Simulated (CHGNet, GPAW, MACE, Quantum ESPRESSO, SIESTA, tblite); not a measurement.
## Generalised stacking fault on (110) of BePd (80 atoms) in SIESTA

How do the settings of SIESTA change the result for generalised stacking fault on (110) of BePd (80 atoms)? A plane-wave run serves as the yardstick.

Main program and level: SIESTA 5.4.2; the method is named at each step.

In doubt: a PseudoDojo file used here is known to give poor structures and forces (steps 2, 3), which bears on pressures, cells, forces and phonons.

## Step 1: Set-up

The cell holds 80 atoms: 40 Be and 40 Pd. Its edges and angles: a = 5.626 Å, b = 7.956 Å, c = 19.979 Å, α = 90.0°, β = 84.6°, γ = 90.0°. It derives from BePd (CsCl-type). CsCl-type BePd (a = 2.813 Å), cell with z along [110], 2 x 2 x 5 periods; the third cell vector is tilted by 0.667 of [001] and lengthened by 0 Å, so the cell holds one fault; displaced by a Gaussian of 0.01 Å. Then every atom was moved at random, 0.05 Å r.m.s. a Cartesian component. The structure's axis is c.

The yardstick, on the same geometry:

```
method                 : Kohn-Sham DFT, PBE, SSSP efficiency 1.3.0 pseudopotentials, plane waves (Quantum ESPRESSO 7.5); sssp-pbe-1.3.0-efficiency, cutoffs 55/440 Ry, Γ point
r.m.s. force component : 0.5577 eV/Å
longest force          : 2.295 eV/Å
pressure               : 8.796 GPa
time                   : 4.3 min on 4 MPI ranks of Arm Neoverse N1, shared host
CPU time               : 17 min
```

## Step 2: PBE, SZ, shift 0.01 Ry, mesh 300 Ry

Method: Kohn-Sham DFT, PBE, PseudoDojo 0.4.1 norm-conserving pseudopotentials (converted to PSML), numerical atomic orbitals (SZ), diagonalisation.

The .psml files are PseudoDojo norm-conserving potentials that we converted to this format, checked against plane waves on the same files for H, C, O, Si, Ge and Ca alone.

input.fdf reads:

```
SystemLabel cell
NumberOfAtoms 80
NumberOfSpecies 2
%block ChemicalSpeciesLabel
  1 4 Be
  2 46 Pd
%endblock ChemicalSpeciesLabel
LatticeConstant 1.0 Ang
%block LatticeVectors
  5.62600 0.00000 0.00000
  0.00000 7.95637 0.00000
  1.87531 0.00000 19.89091
%endblock LatticeVectors
PAO.BasisSize SZ
PAO.EnergyShift 0.01 Ry
XC.Functional GGA
XC.Authors PBE
MeshCutoff 300 Ry
%block kgrid_Monkhorst_Pack
  1 0 0 0.0
  0 1 0 0.0
  0 0 1 0.0
%endblock kgrid_Monkhorst_Pack
SolutionMethod diagon
OccupationFunction FD
ElectronicTemperature 580 K
SCF.Mixer.Method Pulay
SCF.Mixer.Weight 0.05
SCF.Mixer.History 8
SCF.Mix Hamiltonian
MaxSCFIterations 300
SCF.DM.Tolerance 1e-04
SCF.H.Tolerance 1.0e-3 eV
WriteForces T
Write.HirshfeldPop T
Write.VoronoiPop T
Write.DM F
Write.H F
XML.Write F
AtomicCoordinatesFormat Fractional
%block AtomicCoordinatesAndAtomicSpecies
  0.66377 0.00274 0.00047 1
  0.20982 0.00183 0.10418 2
  0.15367 0.99391 0.00524 1
  0.71797 0.98761 0.10115 2
  0.65686 0.50956 0.99913 1
  0.22886 0.51330 0.10204 2
  0.16209 0.50362 0.00047 1
  0.71888 0.50616 0.09965 2
  0.96897 0.25148 0.10092 1
  0.16799 0.23499 0.19994 2
  0.46810 0.24971 0.10074 1
  0.67704 0.25322 0.19994 2
  0.93221 0.99773 0.19723 1
  0.14619 0.00201 0.30584 2
  0.41919 0.99017 0.20066 1
  0.65208 0.00687 0.30011 2
  0.96736 0.74305 0.09850 1
  0.18927 0.74773 0.19849 2
  0.47099 0.74154 0.10002 1
  0.67586 0.73795 0.20267 2
  0.92500 0.50381 0.20032 1
  0.15242 0.48307 0.29832 2
  0.43868 0.50563 0.19829 1
  0.65093 0.50107 0.30116 2
  0.90659 0.24716 0.30398 1
  0.10375 0.24496 0.40135 2
  0.40304 0.24143 0.30023 1
  0.62074 0.26077 0.40133 2
  0.87282 0.99867 0.39717 1
  0.08057 0.99277 0.50148 2
  0.36792 0.98170 0.40083 1
  0.57005 0.99478 0.49725 2
  0.90399 0.74848 0.29584 1
  0.12061 0.74929 0.40110 2
  0.39708 0.75530 0.30138 1
  0.62287 0.74330 0.40030 2
  0.87929 0.51330 0.39781 1
  0.09409 0.48511 0.49837 2
  0.38008 0.50226 0.40124 1
  0.58422 0.49573 0.49991 2
  0.81227 0.24392 0.49984 1
  0.02852 0.25240 0.60462 2
  0.33221 0.25823 0.49881 1
  0.55812 0.24978 0.59959 2
  0.81443 0.00402 0.59345 1
  0.02199 0.00911 0.69798 2
  0.30839 0.98855 0.60102 1
  0.51102 0.00341 0.70194 2
  0.84633 0.74662 0.49936 1
  0.05802 0.75571 0.60069 2
  0.32747 0.74336 0.50052 1
  0.56464 0.75816 0.59817 2
  0.79263 0.50182 0.60082 1
  0.99941 0.50543 0.69804 2
  0.30211 0.50299 0.60272 1
  0.51456 0.49877 0.70161 2
[... 20 atom lines left out ...]
  0.71075 0.75216 0.89777 1
  0.93719 0.75671 0.99894 2
  0.20418 0.75625 0.90406 1
  0.41545 0.74796 0.99427 2
%endblock AtomicCoordinatesAndAtomicSpecies
```

The run is started by

```bash
> OMP_NUM_THREADS=1 siesta < input.fdf > output.txt
```

The log of the run:

```text
Version         : 5.4.2
reinit: System Name:
reinit: System Label: cell
initatom: Reading input for the pseudopotentials and atomic orbitals ----------
Species number:   1 Atomic number:    4 Label: Be
Species number:   2 Atomic number:   46 Label: Pd
Ground state valence configuration (from tables):   2s02  2p00  3d00  4f00
Ground state valence configuration (from tables):   5s01  5p00  4d09  4f00
---- Processing specs for species: Be
GGA--PBE XC_GGA_X_PBE--XC_GGA_C_PBE pb
Semicore shell(s) with  2 electrons included in the valence for Be
---- Processing specs for species: Pd
GGA--PBE XC_GGA_X_PBE--XC_GGA_C_PBE pb
Semicore shell(s) with  8 electrons included in the valence for Pd
Semicore shell(s): 1s
Semicore shell(s): 4s 4p
Pd pseudopotential only contains V_ls up to l=2 -- lmxkb reset.
Using PAO.SplitTailNorm
%block ChemicalSpeciesLabel
    1    4 Be                      # Species index, atomic number, species label
    2   46 Pd                      # Species index, atomic number, species label
%endblock ChemicalSpeciesLabel
%block PAO.Basis                 # Define Basis set
Be                    2                    # Species label, number of l-shells
 n=1   0   1                         # n, l, Nzeta
   1.877
   1.000
 n=2   0   1                         # n, l, Nzeta
   7.595
   1.000
Pd                    4                    # Species label, number of l-shells
 n=4   0   1                         # n, l, Nzeta
   2.568
   1.000
 n=5   0   1                         # n, l, Nzeta
[...]
n=4   1   1                         # n, l, Nzeta
[...]
1.000
 n=4   2   1                         # n, l, Nzeta
   4.908
   1.000
%endblock PAO.Basis
coor:   Atomic-coordinates input format  =     Fractional
siesta: System type = bulk
initatomlists: Number of atoms, orbitals, and projectors:     80   480  1040
siesta: ******************** Simulation parameters ****************************
Total number of electrons:   880.000000
Total ionic charge:   880.000000
 Kpoints in:            1 . Kpoints trimmed:            1
siesta: k-grid: Number of k-points = 1
siesta: k-points from Monkhorst-Pack grid
siesta: k-cutoff (effective) =     2.813 Ang
siesta: k-point supercell and displacements
siesta: k-grid:     1     0     0      0.000
siesta: k-grid:     0     1     0      0.000
siesta: k-grid:     0     0     1      0.000
                     ====================================
                        Single-point calculation
                     ====================================
outcell: Unit cell vectors (Ang):
        5.626000    0.000000    0.000000
        0.000000    7.956370    0.000000
        1.875310    0.000000   19.890910
outcell: Cell vector modules (Ang)   :    5.626000    7.956370   19.979116
outcell: Cell angles (23,13,12) (deg):     90.0000     84.6141     90.0000
outcell: Cell volume (Ang**3)        :    890.3676
Gamma-point calculation with interaction between periodic images
Gamma-point calculation with interaction between periodic images
Some features might not work optimally:
Some features might not work optimally:
e.g. DM initialization from atomic data
e.g. DM initialization from atomic data
new_DM -- step:     1
Initializing Density Matrix...
Attempting to read DM from file... Failed...
DM filled with atomic data:
InitMesh: MESH = 60 x 90 x 216 = 1166400
InitMesh: Mesh cutoff (required, used) =   300.000   317.138 Ry
stepf: Fermi-Dirac step function
        iscf     Eharris(eV)        E_KS(eV)     FreeEng(eV)     dDmax    Ef(eV) dHmax(eV)
   scf:    1  -160789.550758  -162247.664200  -162247.834288  1.320952 -3.758368 12.608353
   scf:    2  -162211.740346  -162246.795554  -162247.042067  0.470599 -3.638515 13.570027
   scf:    3  -162254.674733  -162256.826217  -162257.087938  0.276218 -3.601548  6.125125
   scf:    4  -162258.114224  -162257.776542  -162258.051083  0.078184 -3.519114  5.724738
   scf:    5  -162247.093385  -162256.630554  -162256.934980  0.653312 -2.642626 10.706535
   scf:    6  -162239.916008  -162249.025161  -162249.287207  0.153202 -2.612326 14.678958
[...]
scf:   23  -162264.007970  -162264.007976  -162264.323672  0.000043 -2.184683  0.001932
   scf:   24  -162264.007930  -162264.007953  -162264.323672  0.000183 -2.184738  0.000962
   scf:   25  -162264.007935  -162264.007944  -162264.323672  0.000032 -2.184751  0.000990
SCF Convergence by DM+H criterion
max |DM_out - DM_in|         :     0.0000317833
max |H_out - H_in|      (eV) :     0.0009900436
SCF cycle converged after 25 iterations
Using DM_out to compute the final energy and forces
siesta: E_KS(eV) =          -162264.0079
siesta: E_KS - E_eggbox =   -162264.0079
siesta: Atomic forces (eV/Ang):
     1   -1.532373   -0.363059   -1.835939
     2    1.539231    0.101456    1.046010
     3   -0.082108    0.613089   -2.949075
     4    0.223480    0.151492    1.215728
     5   -0.399609   -0.031034   -1.754162
     6   -0.137759   -1.285919    1.325032
[...]
78   -2.269512   -0.257334   -1.877610
    79   -0.331825   -0.429964   -1.687972
    80    0.608382    0.313763   -0.443623
----------------------------------------
   Tot    0.008176   -0.070877    0.051792
----------------------------------------
   Max    3.351510
   Res    0.827373    sqrt( Sum f_i^2 / 3N )
----------------------------------------
   Max    3.351510    constrained
Stress tensor Voigt[x,y,z,yz,xz,xy] (kbar):    -1060.94     -427.03     -506.79        0.70      -55.07        1.93
(Free)E + p*V (eV/cell)  -161894.8103
Target enthalpy (eV/cell)  -162264.3237
siesta: Program's energy decomposition (eV):
siesta: Ebs     =    -32579.217815
siesta: Eions   =    212492.055782
siesta: Ena     =     24491.542874
siesta: Ekin    =     60941.344993
siesta: Enl     =     -8208.837929
siesta: DEna    =      -910.905469
siesta: DUscf   =        23.302466
siesta: Ex      =    -24624.343614
siesta: Ec      =     -1484.055482
siesta: Exc     =    -26108.399096
siesta: Eharris =   -162264.007935
siesta: Etot    =   -162264.007944
siesta: FreeEng =   -162264.323672
siesta: Final energy (eV):
siesta:  Band Struct. =  -32579.217815
siesta:       Kinetic =   60941.344993
siesta:       Hartree =   38177.428821
siesta:         Exch. =  -24624.343614
siesta:         Corr. =   -1484.055482
siesta:   Exch.-corr. =  -26108.399096
siesta:  Ion-electron = -146856.329599
siesta:       Ion-ion =  -88418.053062
siesta:         Total = -162264.007944
siesta:         Fermi =      -2.184751
siesta: Stress tensor (static) (eV/Ang**3):
siesta:    -0.662187    0.001202   -0.034374
siesta:     0.001202   -0.266533    0.000434
siesta:    -0.034374    0.000434   -0.316316
siesta: Cell volume =        890.367607 Ang**3
siesta: Pressure (static):
siesta:                Solid            Molecule  Units
siesta:           0.00452005          0.00494250  Ry/Bohr**3
siesta:           0.41501214          0.45379988  eV/Ang**3
siesta:         664.92275060        727.06757118  kBar
    Orbital volume contribution        =          31.837872 eV
    (Free)E + p_basis*V_orbitals       =     -162232.485800 eV
    (Free)Eharris+ p_basis*V_orbitals  =     -162232.485791 eV
Hirshfeld Atomic Populations:
Atom #   charge [q] valence [e]  Species
     1     0.158130    3.841870  Be
     2    -0.149937   18.149937  Pd
     3     0.163291    3.836709  Be
     4    -0.155143   18.155143  Pd
     5     0.159241    3.840759  Be
     6    -0.161024   18.161024  Pd
     7     0.161997    3.838003  Be
     8    -0.156630   18.156630  Pd
     9     0.160960    3.839040  Be
    10    -0.144121   18.144121  Pd
    11     0.158548    3.841452  Be
    12    -0.144470   18.144470  Pd
[...]
--------------------
 Total    -0.000020
Voronoi Atomic Populations:
Atom #   charge [q] valence [e]  Species
[...]
75     0.208327    3.791673  Be
    76    -0.218209   18.218209  Pd
    77     0.208664    3.791336  Be
    78    -0.234294   18.234294  Pd
    79     0.208645    3.791355  Be
    80    -0.231387   18.231387  Pd
--------------------
 Total    -0.000021
```

Banners, paths, timers and routine set-up lines are dropped from the logs unmarked, and long logs keep their key lines alone; longer cuts are marked.

Numbers from this run, and their distance from the reference:

```
r.m.s. force component                  : 0.8274 eV/Å
r.m.s. difference of force components   : 474.9 meV/Å
longest difference of force vectors     : 2017 meV/Å
force difference over r.m.s. force      : 85.15 %
slope of forces against the reference's : 1.238
correlation of force components         : 0.8344
pressure                                : 66.49 GPa
pressure difference                     : 57.7 GPa
```

This is a coarse setting, run to see what it loses.

Length of the force difference by element (eV/Å):

```tsv
element	atoms	mean	most
Be	40	0.70	1.5
Pd	40	0.69	2.0
```

The surroundings of Pd6, which has 13 bonded neighbours where the commonest count for Pd is 14, nearest first, numbered as they follow in the input and with coordinates relative to it.

```tsv
atom	x	y	z	distance (Å)	bonds	Hirshfeld charge (e)	Fx	Fy	Fz (eV/Å)
Pd6	0.00	0.00	0.00	0.00	13	-0.16	-0.14	-1.29	1.33
Be7	-0.57	-0.08	-2.02	2.10	13	0.16	-1.01	-0.58	-1.81
Be19	1.36	1.82	-0.04	2.27	12	0.16	0.81	1.20	1.11
Be23	1.36	-0.06	1.91	2.35	14	0.14	-0.78	-0.95	1.11
Be17	-1.48	1.83	-0.07	2.35	13	0.16	0.82	0.26	3.35
Be21	-1.53	-0.08	1.95	2.48	14	0.15	0.99	-0.52	0.02
Be11	1.34	-2.10	-0.03	2.49	12	0.16	1.26	-0.36	2.91
Be9	-1.46	-2.08	-0.02	2.55	13	0.16	0.38	0.44	1.80
Pd18	-0.04	1.87	1.92	2.68	14	-0.16	-0.43	0.50	0.87
Pd8	2.75	-0.06	-0.05	2.75	13	-0.16	1.17	-1.27	0.87
Pd8	-2.87	-0.06	-0.05	2.87	13	-0.16	1.17	-1.27	0.87
Pd10	-0.16	-2.21	1.95	2.95	14	-0.14	0.99	1.01	0.45
Pd80	0.85	1.87	-2.14	2.97	13	-0.16	0.61	0.31	-0.44
Pd76	0.91	-2.05	-1.99	3.00	13	-0.15	-1.03	-0.20	-2.12
Be5	2.21	-0.03	-2.05	3.02	12	0.16	-0.40	-0.03	-1.75
```

Forces lie 85 % from the reference's.

## Step 3: PBE, DZ, shift 0.01 Ry, mesh 300 Ry

Method: Kohn-Sham DFT, PBE, PseudoDojo 0.4.1 norm-conserving pseudopotentials (converted to PSML), numerical atomic orbitals (DZ), diagonalisation.

input.fdf: that of step 2 with these lines changed.

```diff
@@ -13,3 +13,3 @@
 %endblock LatticeVectors
-PAO.BasisSize SZ
+PAO.BasisSize DZ
 PAO.EnergyShift 0.01 Ry
```

The run is started by

```bash
> OMP_NUM_THREADS=1 mpirun -np 2 siesta < input.fdf > output.txt
```

The log of the run:

```text
Version         : 5.4.2
reinit: System Name:
reinit: System Label: cell
initatom: Reading input for the pseudopotentials and atomic orbitals ----------
Species number:   1 Atomic number:    4 Label: Be
Species number:   2 Atomic number:   46 Label: Pd
Ground state valence configuration (from tables):   2s02  2p00  3d00  4f00
[... lines left out ...]
        iscf     Eharris(eV)        E_KS(eV)     FreeEng(eV)     dDmax    Ef(eV) dHmax(eV)
[... lines left out ...]
SCF Convergence by DM+H criterion
[... lines left out ...]
SCF cycle converged after 30 iterations
[... lines left out ...]
   Max    3.081552
[... lines left out ...]
   Max    3.081552    constrained
Stress tensor Voigt[x,y,z,yz,xz,xy] (kbar):     -463.32      -81.76      -53.16       -0.07      -41.34        8.27
[... lines left out ...]
siesta: FreeEng =   -162438.265152
[... lines left out ...]
siesta:         Fermi =      -5.871687
[... lines left out ...]
siesta:           0.00135560          0.00191107  Ry/Bohr**3
siesta:           0.12446578          0.17546642  eV/Ang**3
siesta:         199.41616240        281.12820487  kBar
    Orbital volume contribution        =          43.644095 eV
    (Free)E + p_basis*V_orbitals       =     -162394.621058 eV
    (Free)Eharris+ p_basis*V_orbitals  =     -162394.621063 eV
Hirshfeld Atomic Populations:
Atom #   charge [q] valence [e]  Species
     1    -0.027204    4.027204  Be
     2     0.037295   17.962705  Pd
     3    -0.029249    4.029249  Be
     4     0.036179   17.963821  Pd
     5    -0.030753    4.030753  Be
     6     0.032593   17.967407  Pd
[...]
--------------------
 Total    -0.000229
Voronoi Atomic Populations:
Atom #   charge [q] valence [e]  Species
[...]
77    -0.032203    4.032203  Be
    78     0.061496   17.938504  Pd
    79    -0.051235    4.051235  Be
    80     0.051321   17.948679  Pd
--------------------
 Total    -0.000230
```

Numbers from this run, and their distance from the reference:

* r.m.s. force component: 0.7509 eV/Å
* r.m.s. difference of force components: 449.7 meV/Å
* longest difference of force vectors: 2001 meV/Å
* force difference over r.m.s. force: 80.63 %
* slope of forces against the reference's: 1.081
* correlation of force components: 0.8031
* pressure: 19.94 GPa
* pressure difference: 11.15 GPa

This is a coarse setting, run to see what it loses.

Against the first run (85 %), the force difference from the reference is 81 %, with 760 basis functions against 480.

(Part 1 of 2 ends here.)

[Also dropped from logs without a mark: logging warnings of Python, and SIESTA's first energy breakdown and zero terms.]

[Logs are printed without paths, hosts, clocks, repeated set-up lines and the standing remarks that a program may print on its own settings, such as how far it seeks lower states.]

[Hosts, paths, dates, database ids (printed as entryN), source tags and the programs' standing remarks are cut or masked in the printed files.]
